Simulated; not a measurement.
# The (001) face of LiPb (slab Li2Pb3): surface electronic structure, part 2 of 3

Wanted: the bands by layer, the work function or ionisation potential, and valence spectra of the (001) face of LiPb (slab Li2Pb3).

DFT, PBEsol, plane-wave PAW, default files, scalar-relativistic (the session's first sound run).

So far, work function, upper face (eV): step 2 (relaxing the atoms) 4.10.

## 3. Layer-resolved bands, DOS and potential (continued)

A(k,E), top over k along the path and E. Zero: Fermi level.

Ten even steps from '_' (0.00 eV⁻¹) to '@' (1.90 eV⁻¹), each cell a mean:
```
..--::________====**..--==--++....::__________....::__--==..
____..--____..::%%**==..__..::**::______________::--++..____
______..--__::==**::==--------..________________::**..______
________..**++##..::__________--..______----====--..::______
..____..--==@@::::____________..--__--==..__________::::__..
::==++++==@@--**::____________..::==..____________....++++::
##**++**%%..::..----..______..--++--________________::--==##
..::%%%%--::..______::======::..__==..____________--======..
@@##::__--==______________________..==______..::--::--==**@@
______::....--..__________________..==**==--::::----==--____
::----..______::::______________::--::============--____::::
::________________----::--::----..__..__======::____......::
______________________________________..________....________
________________________________________........____________
____________________________________________________________
____________________________________________________________
____________________________________________________________
--::____________________________________________________::--
__..::______________________________________________..--..__
====::::..______________________________________..--..::++==
..__----::..____________________________..::--::....----__..
..::..::--..::______________________..--..______====....::..
```
Columns: k along the path (Å⁻¹) from 0 to 3.03; rows upwards: E (eV) from -7.7 to 2.55.

A(k,E), middle over k along the path and E. Zero: Fermi level.

Values in eV⁻¹, 12 rows by 16 columns, each cell a mean:
```
0.65 0.09 0.01 0.14 0.45 0.50 0.96 0.65 0.26 0.09 0.01 0.00 0.18 0.16 0.10 0.69
0.02 0.02 0.11 0.32 0.26 0.71 0.19 0.36 0.17 0.01 0.01 0.02 0.12 0.19 0.11 0.02
0.14 0.12 0.41 0.25 0.77 0.03 0.01 0.08 0.19 0.10 0.07 0.06 0.02 0.27 0.20 0.15
0.61 0.58 0.19 0.79 0.21 0.06 0.03 0.05 0.34 0.13 0.01 0.00 0.01 0.18 0.26 0.56
0.05 0.10 0.89 0.27 0.01 0.01 0.03 0.02 0.11 0.19 0.08 0.07 0.14 0.29 0.52 0.05
0.65 0.90 0.25 0.13 0.11 0.01 0.01 0.01 0.07 0.53 0.32 0.32 0.24 0.11 0.20 0.57
0.37 0.04 0.01 0.01 0.05 0.15 0.14 0.15 0.11 0.13 0.33 0.05 0.10 0.48 0.49 0.45
0.01 0.01 0.00 0.00 0.00 0.00 0.00 0.00 0.00 0.01 0.29 0.60 0.48 0.08 0.01 0.01
0.01 0.01 0.00 0.00 0.00 0.00 0.00 0.00 0.00 0.00 0.01 0.01 0.01 0.01 0.01 0.01
0.35 0.08 0.00 0.00 0.00 0.00 0.00 0.00 0.00 0.00 0.00 0.01 0.01 0.01 0.09 0.35
0.04 0.24 0.17 0.00 0.00 0.00 0.00 0.00 0.00 0.00 0.01 0.01 0.05 0.30 0.25 0.04
0.47 0.20 0.16 0.21 0.00 0.00 0.00 0.00 0.00 0.07 0.31 0.31 0.26 0.04 0.24 0.47
```
Columns: k along the path (Å⁻¹) from 0 to 3.03; rows upwards: E (eV) from -7.7 to 2.55.

Peaks of A(k,E) at the labelled points: for each region the eleven nearest the zero at most, each over 6 % of that point's highest, and the highest may be left out; weight and spread sum the levels within three half widths or 0.3 eV, so near peaks share levels. Peaks of the spectral function, the first 40 of 51 rows:

```csv
point,weight on,E (eV),A (1/eV),weight near the peak,rms spread of levels (eV)
M,total,-7.26,6.221,1,0
M,total,-6.52,6.398,1,0
M,total,-5.72,6.25,1,0
M,total,-2.58,12.65,2,0
M,total,-1.32,12.75,2,0
M,total,-0.38,12.72,2,0
M,total,0.22,6.439,1,0
M,total,2.4,6.631,2,0.131
M,top,-7.26,1.466,0.234,0
M,top,-6.52,3.133,0.492,0
M,top,-5.72,1.935,0.309,0
M,top,-2.58,2.625,0.414,0
M,top,-1.32,6.13,0.964,0
M,top,-0.38,4.514,0.709,0
M,top,0.22,2.199,0.341,0
M,top,2.4,0.459,0.522,0.079
M,middle,-7.26,2.577,0.416,0
M,middle,-5.72,1.971,0.317,0
M,middle,-2.58,5.557,0.88,0
M,middle,-0.38,3.237,0.511,0
M,middle,0.22,0.833,0.127,0
M,middle,2.4,4.657,0.785,0.067
Γ,total,-2.98,6.327,1,0
Γ,total,-0.88,6.344,1,0
Γ,total,1.46,6.398,1,0
Γ,total,2.42,12.62,2,0
Γ,top,-2.98,2.151,0.34,0
Γ,top,-0.88,2.981,0.47,0
Γ,top,1.46,2.171,0.34,0
Γ,top,2.42,2.661,0.421,0
Γ,middle,-2.98,0.86,0.136,0
Γ,middle,-0.88,0.334,0.052,0
Γ,middle,1.46,1.091,0.169,0
Γ,middle,2.42,5.345,0.85,0
X,total,-7.22,6.352,1,0
X,total,-3.74,6.313,1,0
X,total,-2.76,6.479,1,0
X,total,-2.36,6.389,1,0
X,total,-1.74,6.401,1,0
X,total,0.8,6.355,1,0
```

The DOS has structure finer than the step of the table below, so its rows give means over 1 eV, whole bins alone (the curve runs from -18.8 to 3.73 eV). Peaks (eV: height): total -16.7: 81.9; Pb 6p -1.9: 3.24, -1.4: 2.56, -0.9: 2.89, 1.5: 2.91; Pb 6s -8.7: 2.08, -8.3: 2.06, -8.0: 2.02, -7.5: 1.74; Li 2s -10.0: 0.279, -9.5: 0.309, 2.7: 0.218, 3.5: 0.612.

* holds the states left over by the projection beside any projected weight of its own. The DOS by E, zero at the Fermi level; means over each step; values in states/eV/cell:

```csv
E (eV),total,Pb 6p,Pb 6s,Li 2s,Li 2p*,Pb 5d
-18,0,0,0,0,0,0
-17,24.2,0.0237,0.00910,0.0135,0,24.1
-16,5.83,0.00664,0.00221,0.00141,0,5.82
-15,0,0,0,0,0,0
-14,0,0,0,0,0,0
-13,0,0,0,0,0,0
-12,0,0,0,0,0,0
-11,0.00780,1.9e-4,0.00417,0.00343,7.5e-6,0
-10,0.659,0.0433,0.401,0.212,0.00123,7.9e-4
-9,1.80,0.201,1.41,0.180,0.00609,0.00533
-8,2.01,0.271,1.70,0.0303,0.00643,0.00567
-7,1.25,0.126,1.11,0.00164,0.00298,0.00253
-6,0.273,0.0177,0.255,1.3e-5,2.9e-4,1.1e-4
-5,9.5e-4,1.5e-5,9.3e-4,0,0,0
-4,0.132,0.106,1.8e-4,0.0236,0.00192,2.2e-4
-3,1.24,1.05,0.0488,0.112,0.0239,0.00266
-2,2.78,2.45,0.141,0.114,0.0708,0.00606
-1,2.52,2.20,0.161,0.0627,0.0879,0.00567
0,2.28,1.97,0.179,0.0466,0.0830,0.00535
1,2.28,1.96,0.166,0.0375,0.104,0.00528
2,2.06,1.76,0.104,0.0411,0.152,0.00371
3,2.39,1.72,0.0715,0.219,0.373,0.00369
```

Simulated valence spectra by photon energy, shown to 13 eV, since a deeper line would dwarf them at some energies; the 100 % can be that line's tail at the edge; this run's widths, added to any smearing of the DOS itself: Gaussian 0.3 eV, Lorentzian 0.2 eV plus 0.03 an eV of depth. The intensity by binding energy, zero at the Fermi level; values in % of the maximum within 13 eV:

```csv
binding energy (eV),21.2 eV,40.8 eV,1486.7 eV,5414.7 eV
-1.0,2.73,5.42,6.01,4.39
-0.5,6.39,7.10,8.99,7.38
0.0,48.9,24.0,41.0,40.6
0.5,90.9,40.7,72.3,73.0
1.0,88.4,40.1,71.2,71.7
1.5,89.6,39.5,72.4,73.1
2.0,96.5,41.3,79.3,80.6
2.5,65.7,30.0,55.8,55.8
3.0,37.4,19.0,36.7,35.9
3.5,16.5,12.6,20.8,18.8
4.0,5.84,10.3,12.9,9.95
4.5,2.68,10.1,11.4,8.01
5.0,2.21,10.8,12.5,8.83
5.5,2.94,11.9,16.5,12.9
6.0,5.99,13.7,27.4,24.4
6.5,10.9,16.4,42.5,40.3
7.0,18.7,20.4,66.0,65.3
7.5,25.6,24.4,85.5,85.7
8.0,30.5,28.1,98.4,98.6
8.5,29.8,30.1,97.7,97.1
9.0,24.8,31.1,85.6,83.0
9.5,16.4,31.6,63.8,57.5
10.0,9.54,33.6,48.8,39.1
10.5,4.45,37.4,41.4,28.2
11.0,1.76,43.4,41.4,24.8
11.5,-,51.9,47.4,27.1
12.0,-,63.5,56.8,31.9
12.5,-,79.6,70.6,39.1
```

Maxima picked by a test of local sharpness, so broad peaks and shoulders can be missing; peaks within 0.45 eV of a curve's cut are left out. Valence peaks, by row:

```csv
photon energy (eV),binding energy (eV),height (% of the maximum within 13 eV),main shell,its share (%)
21.2,8.15,30.99,Pb 6s,66.45
21.2,1.85,100,Pb 6p,96.16
21.2,0.75,98.08,Pb 6p,96.57
40.8,16.65,9264,Pb 5d,100
40.8,1.85,42.62,Pb 6p,78
40.8,0.8,43.84,Pb 6p,81.09
1487,16.65,8015,Pb 5d,99.98
1487,8.2,100,Pb 6s,74.64
1487,1.85,81.87,Pb 6p,81.03
1487,0.8,78.02,Pb 6p,79.82
5415,16.65,4362,Pb 5d,99.97
5415,8.15,100,Pb 6s,82.82
5415,1.85,83.3,Pb 6p,84.55
5415,0.8,78.79,Pb 6p,82.68
```

From the Fermi level. Table of planar mean, electrostatic potential by z:

```csv
z (Å),"planar mean, electrostatic potential (eV)"
0,4.02
1,4.02
2,4.02
3,4.02
4,4.00
5,3.84
6,1.96
7,-8.71
8,-3.60
9,-2.11
10,-7.15
11,-7.91
12,-2.08
13,-2.52
14,-8.90
15,1.40
16,3.80
17,4.00
18,4.02
19,4.02
20,4.02
```

Broadened DOS, unweighted empty DOS against E, zero at the Fermi level; read off at these points:

E (eV), broadened DOS, unweighted empty DOS (states/eV/cell) and a bar:
```
    -0.93       0.00 
    -0.72       0.00 
    -0.53       0.02 
    -0.33       0.13 ##
    -0.12       0.57 #######
    -0.03       0.91 ###########
     0.07       1.26 ###############
     0.17       1.57 ###################
     0.38       1.95 ########################
     0.57       2.18 ###########################
     0.78       2.23 ###########################
     0.97       2.11 ##########################
     1.18       2.17 ##########################
     1.38       2.41 #############################
     1.48       2.44 ##############################
     1.57       2.35 #############################
     1.77       1.97 ########################
     1.98       1.79 ######################
     2.08       1.85 ######################
     2.27       2.11 ##########################
     2.48       2.28 ############################
     2.67       2.22 ###########################
     2.88       2.29 ############################
     3.08       2.47 ##############################
```

The spectra weight each projected shell by its atomic cross section (Dirac–Hartree–Slater) and angular factor, for unpolarised light with the analyser at 54.7° from the beam. Broadening, on top of any smearing of the DOS itself: a Gaussian of 0.3 eV and a Lorentzian of 0.2 eV plus 0.03 times the binding energy (full widths), Fermi edge at 20 K. Each atom is damped by exp[−depth/(λ cos θ)], θ = 75° from the normal, λ from the universal curve. Curves are cut 10 eV under the photon energy, above any shell that the free atom's threshold puts out of reach, or at the lower edge of the window: 11.2 eV at 21.2 eV, 18.8 eV at 40.8 eV, 18.8 eV at 1486.7 eV and 18.8 eV at 5414.7 eV. A star in tables and legends marks shells that hold the states left over by the projection (0.6 % of the filled ones), a stand-in for orbitals that the files don't project on. Dipole terms alone, which is rough above 3 keV; no background, satellites or final-state effects.

How the area divides among the shells (%):

```csv
shell,21.2 eV,40.8 eV,1486.7 eV,5414.7 eV
Pb 6s,17.9,0.1,2.3,4.5
Pb 6p,79.1,0.9,1.9,3.5
Pb 5d,0.0,99.0,95.9,92.1
Li 2s,2.8,0.0,0.0,0.0
```

Cross sections used, in Mb an electron:

```csv
shell,21.2 eV,40.8 eV,1486.7 eV,5414.7 eV
Pb 6s,0.31,0.029,4.9e-4,5.5e-5
Pb 6p,0.99,0.16,2.8e-4,3.0e-5
Pb 5d,-,4.5,0.0037,2.0e-4
Li 2s,0.47,0.14,1.1e-5,1.7e-7
```

Regions along c: top from 11.9 to 18.1 Å, middle from 9.7 to 11.4 Å. The top region's edge passes close to a layer, so the weights are only a guide.

States with weight above 0.08 nearest the zero at M of the zone, within the window kept, -8.0 to 2.5 eV (levels that the program groups as degenerate share a row):

```csv
E (eV),"weight, total","weight, top","weight, middle"
-7.27,1.00,0.23,0.42
-6.52,1.00,0.49,0.01
-5.71,1.00,0.31,0.32
-2.58,2.00,0.41,0.88
-1.32,2.00,0.96,0.02
-0.39,2.00,0.71,0.51
0.22,1.00,0.34,0.13
2.40,1.00,0.05,0.73
```

States with weight above 0.08 nearest the zero at Γ of the zone, within the window kept, -8.0 to 2.5 eV (levels that the program groups as degenerate share a row):

```csv
E (eV),"weight, total","weight, top","weight, middle"
-2.98,1.00,0.34,0.14
-0.88,1.00,0.47,0.05
1.46,1.00,0.34,0.17
2.41,2.00,0.42,0.85
```

States with weight above 0.08 nearest the zero at X of the zone, within the window kept, -8.0 to 2.5 eV (levels that the program groups as degenerate share a row):

```csv
E (eV),"weight, total","weight, top","weight, middle"
-7.22,1.00,0.32,0.29
-3.75,1.00,0.16,0.55
-2.76,1.00,0.49,0.01
-2.35,1.00,0.38,0.21
-1.74,1.00,0.34,0.13
0.80,1.00,0.46,0.07
```

The largest force component on a free atom is 0.013 eV/Å, so the atoms are at rest for these settings too. The work function differs by 0.08 eV from that of the relaxation's coarser mesh, a measure of the mesh error. At the Fermi level the DOS is 2.27 states/eV a cell, and on the broadened curves Pb 6p holds 88 % of the total there.

Cost of the run (SCF, states at listed k-points, fields at the nuclei and DOS, PBEsol, Li2Pb3, 5 atoms, k-mesh 10×10×1, cutoff 420 eV): 6 s of wall time on 2 threads of AMD EPYC 9R45 (Zen 5), shared host.

[end of part 2 of 3]

[Logs are printed without paths, hosts, clocks, repeated set-up lines and the standing remarks that a program may print on its own settings, such as how far it seeks lower states.]

[Hosts, paths, dates, database ids (printed as entryN), source tags and the programs' standing remarks are cut or masked in the printed files.]

[Maps of the electrostatic potential energy from the program leave out the sawtooth potential of an applied field or a dipole correction, so their vacuum need not be flat; work functions include it.]
